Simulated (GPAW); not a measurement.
**Local fields in the dielectric function of MgF2 (Sellaite)**

What do local fields and a kernel do to the response of MgF2 (Sellaite)?

Main program and level: GPAW 26.7.0; LDA and many-body steps on it, plane waves.

Report form: the programs' logs are mostly left out.

## (1) Starting point

It takes space group P4_2/mnm (No. 136, tetragonal). The conventional cell has a = 4.625 Å, b = 4.625 Å, c = 3.052 Å, α = 90.00°, β = 90.00°, γ = 90.00°. Nearest to Mg lie 6 F at 1.98 to 2.00 Å. Nearest to F lie 3 Mg at 1.98 to 2.00 Å. Farther neighbours and most contacts between anions are not listed.

Coordinates:

```cif
data_structure
_symmetry_space_group_name_H-M 'P 1'
_symmetry_Int_Tables_number 1
_cell_length_a 4.6250
_cell_length_b 4.6250
_cell_length_c 3.0520
_cell_angle_alpha 90.000
_cell_angle_beta 90.000
_cell_angle_gamma 90.000
_cell_volume 65.28
loop_
_atom_site_label
_atom_site_type_symbol
_atom_site_fract_x
_atom_site_fract_y
_atom_site_fract_z
_atom_site_occupancy
Mg1 Mg 0.00000 0.00000 0.00000 1
Mg2 Mg 0.50000 0.50000 0.50000 1
F3 F 0.30300 0.30300 0.00000 1
F4 F 0.19700 0.80300 0.50000 1
F5 F 0.69700 0.69700 0.00000 1
F6 F 0.80300 0.19700 0.50000 1
```

The cell and positions come from the Crystallography Open Database and are kept as given unless a step says otherwise.

## (2) Empty states on the mesh, 6×6×10 mesh, 86 bands

This step: GPAW 26.7.0; DFT, LDA, plane waves, PAW.

The sums over transitions need many empty states on a uniform mesh; this step solves for them.

The input, run.py:

```python
import json
import numpy as np
from gpaw.mpi import world
from gpaw import GPAW

calc = GPAW('gs.gpw').fixed_density(kpts={'size': (6, 6, 10), 'gamma': True},
    nbands=100,
    convergence={'bands': 86},
    txt='nscf.txt')
calc.write('full.gpw', mode='all')
res = {}
kpts = calc.get_ibz_k_points()
res['kpts'] = kpts
res['eigenvalues'] = [calc.get_eigenvalues(kpt=k) for k in range(len(kpts))]
res['n_electrons'] = calc.get_number_of_electrons()

if world.rank == 0:
    with open('result.json', 'w') as f:
        json.dump(res, f, default=lambda x: x.tolist())
```

Command:

```
$ mpirun -n 4 gpaw python run.py
```

Run time: 1.8 min. Hardware: 4 MPI ranks of Arm Neoverse V1, shared host; peak memory 1.1 GiB; 7.4 min of CPU time.

This step gave:

```yaml
gap: 6.767 eV
k_of_the_valence_top: 0, 0, 0
k_of_the_conduction_bottom: 0, 0, 0
least_direct_gap: 6.767 eV
k_points_computed: 78
lowest_point_of_the_top_converged_band_above_the_valence_top: 52.7086 eV
```

On this mesh the gap is 6.767 eV.

## (3) RPA response

The response function is computed on a frequency grid, with local fields up to the given cutoff.

This step: linear response, RPA, on LDA, plane waves, PAW.

The input, run.py:

```python
import json
import numpy as np
from gpaw.mpi import world
from gpaw.response.df import DielectricFunction

df = DielectricFunction('full.gpw',
    ecut=50,
    nbands=86,
    eta=0.2,
    frequencies={'type': 'nonlinear', 'domega0': 0.05, 'omega2': 10.0},
    intraband=False,
    txt='df.txt')
res = {'optical': {}, 'eels': []}
for d in 'xz':
    y0, y = df.get_dielectric_function(direction=d, xc='RPA', filename=None)
    res['optical'][d] = [y0.real, y0.imag, y.real, y.imag]
res['w'] = df.get_frequencies()
for q_c in [[0.1666666667, 0, 0], [0.5, 0, 0], [0.8333333333, 0, 0], [1.1666666667, 0, 0]]:
    res['eels'].append(df.get_eels_spectrum(q_c=q_c, xc='RPA', filename=None))

if world.rank == 0:
    with open('result.json', 'w') as f:
        json.dump(res, f, default=lambda x: x.tolist())
```

Command:

```
$ mpirun -n 4 gpaw python run.py
```

Wall time 98 s (4 MPI ranks); peak memory 1.2 GiB.

Numbers from this step:

```
ε at zero frequency           : 1.988
the same without local fields : 2.064
```

The static value is 1.99.

The ε₂ has structure finer than the step of the table below, so its rows give means over 1 eV, whole bins alone (the curve runs from 0 to 39.8 eV). Peaks (eV: height): xx, no local fields 18.4: 2.34; xx, local fields 13.2: 1.19, 18.4: 2.03; zz, no local fields 13.6: 1.74, 15.4: 1.87, 18.8: 2.27; zz, local fields 13.6: 1.56, 15.4: 1.53, 19.2: 1.91.

RPA, broadening 0.2 eV. Table of ε₂ by photon energy; means over each step:

```
photon energy (eV)  xx, no local fields  xx, local fields  zz, no local fields  zz, local fields
                 1              0.00206           0.00196              0.00214           0.00200
                 2              0.00434           0.00415              0.00449           0.00419
                 3              0.00715           0.00685              0.00733           0.00686
                 4               0.0111            0.0106               0.0111            0.0105
                 5               0.0176            0.0171               0.0171            0.0162
                 6               0.0333            0.0328               0.0289            0.0277
                 7                0.159             0.161               0.0834            0.0821
                 8                0.498             0.506                0.433             0.434
                 9                0.654             0.664                0.727             0.725
                10                0.800             0.809                0.871             0.858
                11                0.895             0.893                 1.02             0.988
                12                 1.03              1.01                 1.25              1.17
                13                 1.18              1.12                 1.60              1.46
                14                 1.20              1.08                 1.59              1.40
                15                 1.07             0.895                 1.63              1.35
                16                 1.51              1.15                 1.56              1.26
                17                 2.14              1.62                 1.55              1.22
                18                 2.26              1.87                 1.84              1.41
                19                 2.05              1.89                 2.16              1.83
                20                 1.52              1.46                 1.60              1.54
                21                 1.11              1.08                 1.11              1.14
                22                0.839             0.847                0.847             0.840
                23                0.679             0.671                0.699             0.681
                24                0.542             0.522                0.596             0.585
                25                0.565             0.521                0.458             0.443
                26                0.609             0.555                0.458             0.423
                27                0.583             0.552                0.485             0.447
                28                0.448             0.448                0.405             0.399
                29                0.331             0.332                0.327             0.306
                30                0.291             0.275                0.380             0.337
                31                0.337             0.308                0.417             0.379
                32                0.332             0.308                0.371             0.349
                33                0.342             0.305                0.351             0.331
                34                0.380             0.350                0.395             0.349
                35                0.371             0.344                0.365             0.327
                36                0.333             0.300                0.356             0.328
                37                0.306             0.284                0.312             0.304
                38                0.275             0.251                0.293             0.294
                39                0.273             0.251                0.280             0.285
```

The loss function has structure finer than the step of the table below, so its rows give means over 2 eV, whole bins alone (the curve runs from 0 to 39.8 eV). Peaks (eV: height): xx 22.2: 0.971, 27.8: 0.780; zz 22.8: 0.994.

Optical limit, local fields. The loss function by energy loss; means over each step:

| energy loss (eV) | xx | zz |
| --- | --- | --- |
| 2 | 0.00105 | 0.00103 |
| 4 | 0.00254 | 0.00242 |
| 6 | 0.00772 | 0.00576 |
| 8 | 0.0772 | 0.0565 |
| 10 | 0.136 | 0.134 |
| 12 | 0.188 | 0.184 |
| 14 | 0.250 | 0.287 |
| 16 | 0.214 | 0.340 |
| 18 | 0.334 | 0.332 |
| 20 | 0.629 | 0.580 |
| 22 | 0.918 | 0.942 |
| 24 | 0.812 | 0.912 |
| 26 | 0.658 | 0.627 |
| 28 | 0.725 | 0.577 |
| 30 | 0.440 | 0.406 |
| 32 | 0.389 | 0.433 |
| 34 | 0.398 | 0.406 |
| 36 | 0.400 | 0.392 |
| 38 | 0.337 | 0.360 |

RPA, local fields; q along the first reciprocal vector. The -Im 1/eps(q) by energy loss; read off at these points:

```csv
energy loss (eV),q = 0.226 1/A,q = 0.679 1/A,q = 1.132 1/A,q = 1.585 1/A
0.0,0,0,0,0
1.0,4.9e-4,4.0e-4,2.9e-4,2.0e-4
2.0,0.00101,8.2e-4,5.9e-4,4.1e-4
3.0,0.00162,0.00130,9.3e-4,6.4e-4
4.0,0.00239,0.00188,0.00131,8.9e-4
5.0,0.00353,0.00265,0.00178,0.00119
6.0,0.00569,0.00383,0.00242,0.00157
7.0,0.0151,0.00638,0.00346,0.00214
8.0,0.0775,0.0222,0.00593,0.00332
9.0,0.130,0.0869,0.0164,0.00750
10.0,0.150,0.113,0.0544,0.0190
11.0,0.154,0.122,0.0956,0.0361
12.0,0.184,0.159,0.122,0.0608
13.0,0.213,0.180,0.144,0.0923
14.0,0.258,0.206,0.167,0.112
15.0,0.218,0.201,0.170,0.129
16.0,0.198,0.223,0.218,0.157
17.0,0.275,0.294,0.263,0.184
18.0,0.329,0.324,0.263,0.218
19.0,0.440,0.420,0.380,0.277
20.0,0.607,0.573,0.486,0.384
21.0,0.796,0.659,0.495,0.404
22.0,0.897,0.712,0.499,0.342
23.0,0.936,0.799,0.608,0.421
23.2,0.927,0.811,0.617,0.418
24.0,0.801,0.652,0.485,0.315
25.0,0.644,0.548,0.420,0.306
26.0,0.630,0.570,0.438,0.286
27.0,0.724,0.632,0.473,0.335
27.8,0.772,0.679,0.517,0.379
28.0,0.768,0.685,0.525,0.389
28.2,0.732,0.673,0.529,0.391
29.0,0.599,0.537,0.483,0.388
30.0,0.410,0.420,0.385,0.331
31.0,0.390,0.405,0.363,0.306
32.0,0.396,0.390,0.381,0.343
33.0,0.372,0.408,0.405,0.385
34.0,0.400,0.439,0.436,0.432
34.8,0.458,0.467,0.443,0.404
35.0,0.457,0.461,0.446,0.400
36.0,0.397,0.405,0.398,0.372
37.0,0.386,0.415,0.416,0.405
37.6,0.368,0.387,0.439,0.434
38.0,0.342,0.360,0.413,0.418
39.0,0.319,0.342,0.391,0.382
```

## (4) ALDA response

This step: linear response, ALDA, on LDA, plane waves, PAW.

Changes to run.py since step 3:

```diff
@@ -14,7 +14,7 @@
 for d in 'xz':
-    y0, y = df.get_dielectric_function(direction=d, xc='RPA', filename=None)
+    y0, y = df.get_dielectric_function(direction=d, xc='ALDA', filename=None)
     res['optical'][d] = [y0.real, y0.imag, y.real, y.imag]
 res['w'] = df.get_frequencies()
-for q_c in [[0.1666666667, 0, 0], [0.5, 0, 0], [0.8333333333, 0, 0], [1.1666666667, 0, 0]]:
-    res['eels'].append(df.get_eels_spectrum(q_c=q_c, xc='RPA', filename=None))
+for q_c in [[0.8333333333, 0, 0]]:
+    res['eels'].append(df.get_eels_spectrum(q_c=q_c, xc='ALDA', filename=None))
```

Command:

```
$ mpirun -n 4 gpaw python run.py
```

Elapsed: 47 s, on 4 MPI ranks; peak memory 1.3 GiB; 3.1 min of CPU time.

Numbers from this step:

| Property | Result |
| --- | --- |
| ε at zero frequency | 2.026 |
| the same without local fields | 2.064 |

The static value is 2.03.

The ε₂ has structure finer than the step of the table below, so its rows give means over 2 eV, whole bins alone (the curve runs from 0 to 39.8 eV). Peaks (eV: height): xx, no local fields 18.4: 2.34; xx, local fields 13.2: 1.23, 18.4: 2.21; zz, no local fields 13.6: 1.74, 15.4: 1.87, 18.8: 2.27; zz, local fields 13.6: 1.64, 15.4: 1.68, 19.0: 2.09.

ALDA, broadening 0.2 eV. Table of ε₂ by photon energy; means over each step:

```csv
photon energy (eV),"xx, no local fields","xx, local fields","zz, no local fields","zz, local fields"
2,0.00441,0.00431,0.00455,0.00438
4,0.0113,0.0111,0.0114,0.0110
6,0.0419,0.0417,0.0318,0.0311
8,0.479,0.483,0.404,0.402
10,0.770,0.773,0.885,0.874
12,1.03,1.02,1.27,1.22
14,1.17,1.11,1.59,1.48
16,1.54,1.35,1.59,1.42
18,2.23,2.05,1.88,1.65
20,1.53,1.52,1.64,1.61
22,0.854,0.863,0.842,0.845
24,0.572,0.565,0.585,0.582
26,0.600,0.580,0.463,0.448
28,0.452,0.452,0.406,0.402
30,0.303,0.298,0.377,0.357
32,0.338,0.327,0.376,0.369
34,0.372,0.363,0.379,0.366
36,0.335,0.329,0.346,0.349
38,0.281,0.278,0.293,0.310
```

## (5) RPA response, local-field cutoff (6×6×10 mesh, 86 bands, screening to 5 eV, broadening 0.2 eV)

This step: linear response, RPA, on LDA, plane waves, PAW.

Changes to run.py since step 4:

```diff
@@ -6,3 +6,3 @@
 df = DielectricFunction('full.gpw',
-    ecut=50,
+    ecut=5,
     nbands=86,
@@ -14,3 +14,3 @@
 for d in 'xz':
-    y0, y = df.get_dielectric_function(direction=d, xc='ALDA', filename=None)
+    y0, y = df.get_dielectric_function(direction=d, xc='RPA', filename=None)
     res['optical'][d] = [y0.real, y0.imag, y.real, y.imag]
@@ -18,3 +18,3 @@
 for q_c in [[0.8333333333, 0, 0]]:
-    res['eels'].append(df.get_eels_spectrum(q_c=q_c, xc='ALDA', filename=None))
+    res['eels'].append(df.get_eels_spectrum(q_c=q_c, xc='RPA', filename=None))
```

Command:

```
$ mpirun -n 4 gpaw python run.py
```

Wall time 43 s (4 MPI ranks); peak memory 1 GiB.

This step gave:

```
ε at zero frequency           : 2.064
the same without local fields : 2.064
```

The static value is 2.06.

## (6) RPA response, fewer bands (6×6×10 mesh, 26 bands, screening to 50 eV, broadening 0.2 eV)

Changes to run.py since step 5:

```diff
@@ -6,4 +6,4 @@
 df = DielectricFunction('full.gpw',
-    ecut=5,
-    nbands=86,
+    ecut=50,
+    nbands=26,
     eta=0.2,
@@ -17,3 +17,3 @@
 res['w'] = df.get_frequencies()
-for q_c in [[0.8333333333, 0, 0]]:
+for q_c in []:
     res['eels'].append(df.get_eels_spectrum(q_c=q_c, xc='RPA', filename=None))
```

Command:

```
$ mpirun -n 4 gpaw python run.py
```

It took 6.1 s on 4 MPI ranks; peak memory 1 GiB.

Numbers from this step:

- ε at zero frequency: 1.331
- the same without local fields: 1.332

## (7) RPA response, scissors (6×6×10 mesh, 86 bands, screening to 50 eV, broadening 0.2 eV)

Changes to run.py since step 6:

```diff
@@ -7,3 +7,3 @@
     ecut=50,
-    nbands=26,
+    nbands=86,
     eta=0.2,
@@ -11,2 +11,3 @@
     intraband=False,
+    eshift=1.5,
     txt='df.txt')
```

Command:

```
$ mpirun -n 4 gpaw python run.py
```

It took 23 s on 4 MPI ranks; peak memory 1.1 GiB.

Numbers from this step:

```yaml
eps_at_zero_frequency: 1.904
the_same_without_local_fields: 1.972
```

The static value is 1.90.

## (8) RPA response, q off the mesh (6×6×10 mesh, 86 bands, screening to 30 eV, broadening 0.2 eV)

Changes to run.py since step 7:

```diff
@@ -6,3 +6,3 @@
 df = DielectricFunction('full.gpw',
-    ecut=50,
+    ecut=30,
     nbands=86,
@@ -11,3 +11,2 @@
     intraband=False,
-    eshift=1.5,
     txt='df.txt')
@@ -18,3 +17,3 @@
 res['w'] = df.get_frequencies()
-for q_c in []:
+for q_c in [[0.137, 0, 0]]:
     res['eels'].append(df.get_eels_spectrum(q_c=q_c, xc='RPA', filename=None))
```

Command:

```
$ mpirun -n 4 gpaw python run.py
```

Elapsed: 32 s, on 4 MPI ranks; peak memory 1.1 GiB.

The run stopped with an error after 32 s.

The program's words: ValueError: Requested k-point is not on the grid. Please check that your q-points of interest are commensurate with the k-point grid.

The fault put into this input: q off the mesh.

## (9) The runs together

Times are wall times on 4 MPI ranks of Arm Neoverse V1, shared host, good to a factor of about two.

```csv
run,ε(0),without local fields,time
RPA response,1.99,2.06,98 s
ALDA response,2.03,2.06,47 s
"RPA response, local-field cutoff (6×6×10 mesh, 86 bands, screening to 5 eV, broadening 0.2 eV)",2.06,2.06,43 s
"RPA response, fewer bands (6×6×10 mesh, 26 bands, screening to 50 eV, broadening 0.2 eV)",1.33,1.33,6.1 s
"RPA response, scissors (6×6×10 mesh, 86 bands, screening to 50 eV, broadening 0.2 eV)",1.90,1.97,23 s
```

## (10) Results

| Property | Result |
| --- | --- |
| RPA response | ε(0) 1.99 |
| ALDA response | ε(0) 2.03 |
| RPA response, local-field cutoff (6×6×10 mesh, 86 bands, screening to 5 eV, broadening 0.2 eV) | ε(0) 2.06 |
| RPA response, fewer bands (6×6×10 mesh, 26 bands, screening to 50 eV, broadening 0.2 eV) | ε(0) 1.33 |
| RPA response, scissors (6×6×10 mesh, 86 bands, screening to 50 eV, broadening 0.2 eV) | ε(0) 1.90 |

**Reading.** In the optical limit the electronic ε(0) is 1.99, against 2.06 without local fields. ALDA response: ε(0) = 2.03. RPA response, local-field cutoff (6×6×10 mesh, 86 bands, screening to 5 eV, broadening 0.2 eV): ε(0) = 2.06. RPA response, fewer bands (6×6×10 mesh, 26 bands, screening to 50 eV, broadening 0.2 eV): ε(0) = 1.33. RPA response, scissors (6×6×10 mesh, 86 bands, screening to 50 eV, broadening 0.2 eV): ε(0) = 1.90. ε(0) converges slowly with a Γ-centred mesh, and this one is not shown settled. Unless a shift is named, the levels are those of the density functional, and only a kernel with a long-range part can bind an exciton.

[Paths, hosts, dates, memory and timing lines, banners, echoed tables and standing remarks are left out of the program output.]

[Logs are printed without paths, hosts, clocks, repeated set-up lines and the standing remarks that a program may print on its own settings, such as how far it seeks lower states.]

[Runs of the session that timed out or met a known fault of the program may be left out.]

[Hosts, paths, dates, database ids (printed as entryN), source tags and the programs' standing remarks are cut or masked in the printed files.]
